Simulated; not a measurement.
# Rb2LiAlF6 (Fm-3m):N_F, thermodynamic levels from a 40-atom cell, part 2 of 2

Charge states of N_F in Rb2LiAlF6 (Fm-3m), set against the band edges. Model: a cell of 40 host atoms with 1 F taken out and 1 N put in.

Place-levels on PBEsol runs: charge-transition levels and formation energies with image-charge correction and potential alignment at the atomic sites; PAW set soft_1.

So far. Step 5 (place-levels, PBEsol, cutoff 300): Under PBEsol the gap is 7.50 eV, (0/−1) 4.49, (−1/−2) 6.11 eV; the stage before (PBEsol) gave a gap of 7.48 eV and levels within 0.09 eV of these. Step 6 (Levels against the band edges, PBEsol, cutoff 350): Under PBEsol the gap is 7.52 eV, (0/−1) 4.50, (−1/−2) 6.12 eV; the stage before (PBEsol) gave a gap of 7.50 eV and levels within 0.00 eV of these.

## (7) Levels against the band edges, PBEsol, cutoff 460

Input file qm2.s3/input.yaml:

```yaml
crystal:
  checkpoint: "../qm2.relax.run"
  host: checkpoint
total_charge: -2
basis:
  ecutwfc: 460
  xc_grid: 2
hamiltonian:
  xc: pbesol
  pseudopotentials: { kind: paw, paw: { folder: soft_1 }, xc_functional: pbe }
kpoints:
  mp_grid: { grid: [1, 1, 1], shift: [0.25, 0.25, 0.25] }
scf:
  occupations: { method: fermi_dirac, width: 0.01 }
  max_iter: 80
output:
  forces: true
  eigenvalues: true
  charged_corrections:
    epsilon: 2.22
    static_epsilon: 10.83
    defect_position: [0.772082, 0.5, 0.5]
checkpoint:
  write: "../qm2.s3.run"
  compress: false
  write_wavefunctions: false
  write_every: 100000
```

It took 9.2 s on 4 threads of Arm Neoverse V1, shared host; peak memory 0.89 GiB.

Input file levels.s3.yaml:

```yaml
host:
  run: host.s3.run
  levels_from: { run: edges.s3.run }
states: [qm2.s3.run, qm1_M1.s3.run, q0.s3.run, q0_M2.s3.run]
geometry_from:
  qm2.s3.run: qm2.relax.run
  qm1_M1.s3.run: qm1_M1.relax.run
  q0.s3.run: q0.relax_smeared.run
  q0_M2.s3.run: q0_M2.relax.run
  host.s3.run: host.relax.run
```

On the command line:

```bash
$ dft place-levels levels.s3.yaml -- --threads 4 --pin off --max-ram 15073MiB
```

Numbers of over 12 decimals in the logs are rounded to 6 here.

What it wrote:

```text
(0/-1) 4.494 eV above the valence edge, 3.024 eV under the conduction edge
(-1/-2) 6.112 eV above the valence edge, 1.406 eV under the conduction edge
[...]
[... the lines on each state left out ...]
```

The job ended after 0.26 s (4 threads).

Under PBEsol the gap is 7.52 eV, (0/−1) 4.49, (−1/−2) 6.11 eV; the stage before (PBEsol) gave a gap of 7.52 eV and levels within 0.01 eV of these.

## (8) Placing the levels, PBEsol, cutoff 700

qm2.s4/input.yaml, as its differences from qm2.s3/input.yaml of step 7:

```diff
@@ -5,3 +5,3 @@
 basis:
-  ecutwfc: 460
+  ecutwfc: 700
   xc_grid: 2
@@ -23,3 +23,3 @@
 checkpoint:
-  write: "../qm2.s3.run"
+  write: "../qm2.s4.run"
   compress: false
```

It took 16 s on 4 threads; peak memory 1.4 GiB; 61 s of CPU time.

Input file levels.s4.yaml:

```yaml
host:
  run: host.s4.run
  levels_from: { run: edges.s4.run }
states: [qm2.s4.run, qm1_M1.s4.run, q0.s4.run, q0_M2.s4.run]
geometry_from:
  qm2.s4.run: qm2.relax.run
  qm1_M1.s4.run: qm1_M1.relax.run
  q0.s4.run: q0.relax_smeared.run
  q0_M2.s4.run: q0_M2.relax.run
  host.s4.run: host.relax.run
```

On the command line:

```bash
$ dft place-levels levels.s4.yaml -- --threads 4 --pin off --max-ram 15073MiB
```

What it wrote:

```text
(0/-1) 4.495 eV above the valence edge, 3.023 eV under the conduction edge
(-1/-2) 6.112 eV above the valence edge, 1.405 eV under the conduction edge
[...]
[... the lines on each state left out ...]
```

Elapsed: 0.26 s, on 4 threads.

Under PBEsol the gap is 7.52 eV, (0/−1) 4.49, (−1/−2) 6.11 eV; the stage before (PBEsol) gave a gap of 7.52 eV and levels within 0.00 eV of these.

## (9) place-levels, PBEsol, cutoff 800

qm2.s5/input.yaml, as its differences from qm2.s4/input.yaml of step 8:

```diff
@@ -5,3 +5,3 @@
 basis:
-  ecutwfc: 700
+  ecutwfc: 800
   xc_grid: 2
@@ -23,3 +23,3 @@
 checkpoint:
-  write: "../qm2.s4.run"
+  write: "../qm2.s5.run"
   compress: false
```

Wall time 19 s (4 threads); peak memory 1.6 GiB; 72 s of CPU time.

Input file levels.s5.yaml:

```yaml
host:
  run: host.s5.run
  levels_from: { run: edges.s5.run }
states: [qm2.s5.run, qm1_M1.s5.run, q0.s5.run, q0_M2.s5.run]
geometry_from:
  qm2.s5.run: qm2.relax.run
  qm1_M1.s5.run: qm1_M1.relax.run
  q0.s5.run: q0.relax_smeared.run
  q0_M2.s5.run: q0_M2.relax.run
  host.s5.run: host.relax.run
```

On the command line:

```bash
$ dft place-levels levels.s5.yaml -- --threads 4 --pin off --max-ram 15073MiB
```

What it wrote:

```text
(0/-1) 4.495 eV above the valence edge, 3.023 eV under the conduction edge
(-1/-2) 6.112 eV above the valence edge, 1.405 eV under the conduction edge
[...]
[... the lines on each state left out ...]
```

It took 0.26 s on 4 threads.

Under PBEsol the gap is 7.52 eV, (0/−1) 4.49, (−1/−2) 6.11 eV; the stage before (PBEsol) gave a gap of 7.52 eV and levels within 0.00 eV of these.

## (10) The ladder

Levels between neighbouring charges, in eV above each run's own valence top:

|  | gap (eV) | (0/−1) | (−1/−2) | CPU time a state at this stage (restarts are quicker than cold starts) |
| --- | --- | --- | --- | --- |
| PBEsol, (¼, ¼, ¼) | 7.52 | 4.49 | 6.11 | 34 s |
| cutoff 250 eV | 7.48 | 4.54 | 6.20 | 30 s |
| cutoff 300 eV | 7.50 | 4.49 | 6.11 | 34 s |
| cutoff 350 eV | 7.52 | 4.50 | 6.12 | 42 s |
| cutoff 460 eV | 7.52 | 4.49 | 6.11 | 59 s |
| cutoff 700 eV | 7.52 | 4.49 | 6.11 | 1.8 min |
| cutoff 800 eV | 7.52 | 4.49 | 6.11 | 2.1 min |

Cost of the single points in the series (mean over the states), on Arm Neoverse V1, shared host:

| setting | threads | wall time | peak memory (GiB) | SCF cycles | plane waves |
| --- | --- | --- | --- | --- | --- |
| cutoff 250 eV | 4 | 8 s | 0.74 | 15 | 4729 |
| cutoff 300 eV | 4 | 9 s | 0.86 | 16 | 6187 |
| cutoff 350 eV | 4 | 11 s | 0.98 | 15 | 7809 |
| cutoff 460 eV | 4 | 15 s | 1.3 | 15 | 11753 |
| cutoff 700 eV | 4 | 27 s | 2.2 | 15 | 22119 |
| cutoff 800 eV | 4 | 33 s | 2.6 | 15 | 27081 |

## (11) Results

* gap of the host: 7.52 eV (PBEsol)
* level (0/minus 1): 4.49 eV above the valence top
* level (minus 1/minus 2): 6.11 eV above the valence top
* lowest of the charges placed, just above the valence top (0.02 eV): 0
* lowest of the charges placed, just below the conduction bottom (0.02 eV): −2
* lowest formation energy at mid-gap of the charges run, elemental references: 8.07 eV

In words: Of the charges placed (−2, −1 and 0), the lowest changes at 4.49 eV (0/−1) and 6.11 eV (−1/−2) above the valence top, in a gap of 7.52 eV. Charges above 0 and below −2 were not placed, so these runs say nothing of levels that involve them. States placed: 0 at 2 μB and 0 μB; −1 at 1 μB; −2 at 0 μB. Other spin states or structures, where not listed, weren't placed. Against the last setting (cutoff 800 eV) the levels differ by up to 0.09 eV at cutoff 250 eV, 0.00 eV at cutoff 300 eV, 0.00 eV at cutoff 350 eV, 0.00 eV at cutoff 460 eV, 0.00 eV at cutoff 700 eV; coarse members of the series are not the defect's levels. N is taken at its element; compounds, which aren't counted here, bound the chemical potentials and would shift these formation energies. Keep in mind: one k-point off the zone centre stands for the whole zone; the images are only 8.1 Å apart; PBEsol makes the gap too small and tends to spread out bound carriers; where a gas molecule sets a chemical potential or the host's formation energy, its binding is uncorrected.

[Logs are printed without paths, hosts, clocks, repeated set-up lines and the standing remarks that a program may print on its own settings, such as how far it seeks lower states.]

[Hosts, paths, dates, database ids (printed as entryN), source tags and the programs' standing remarks are cut or masked in the printed files.]

[Where a table of states has a column of steps, it counts the stored structures, which are thinned; the runs took as many ionic steps or more.]

[A defect's name tells the site on which it was built; relaxed atoms can leave that site.]

[For some hosts the program warned that the k-mesh of the response run may be too coarse for force constants and the static dielectric constant; such warnings are not shown here.]
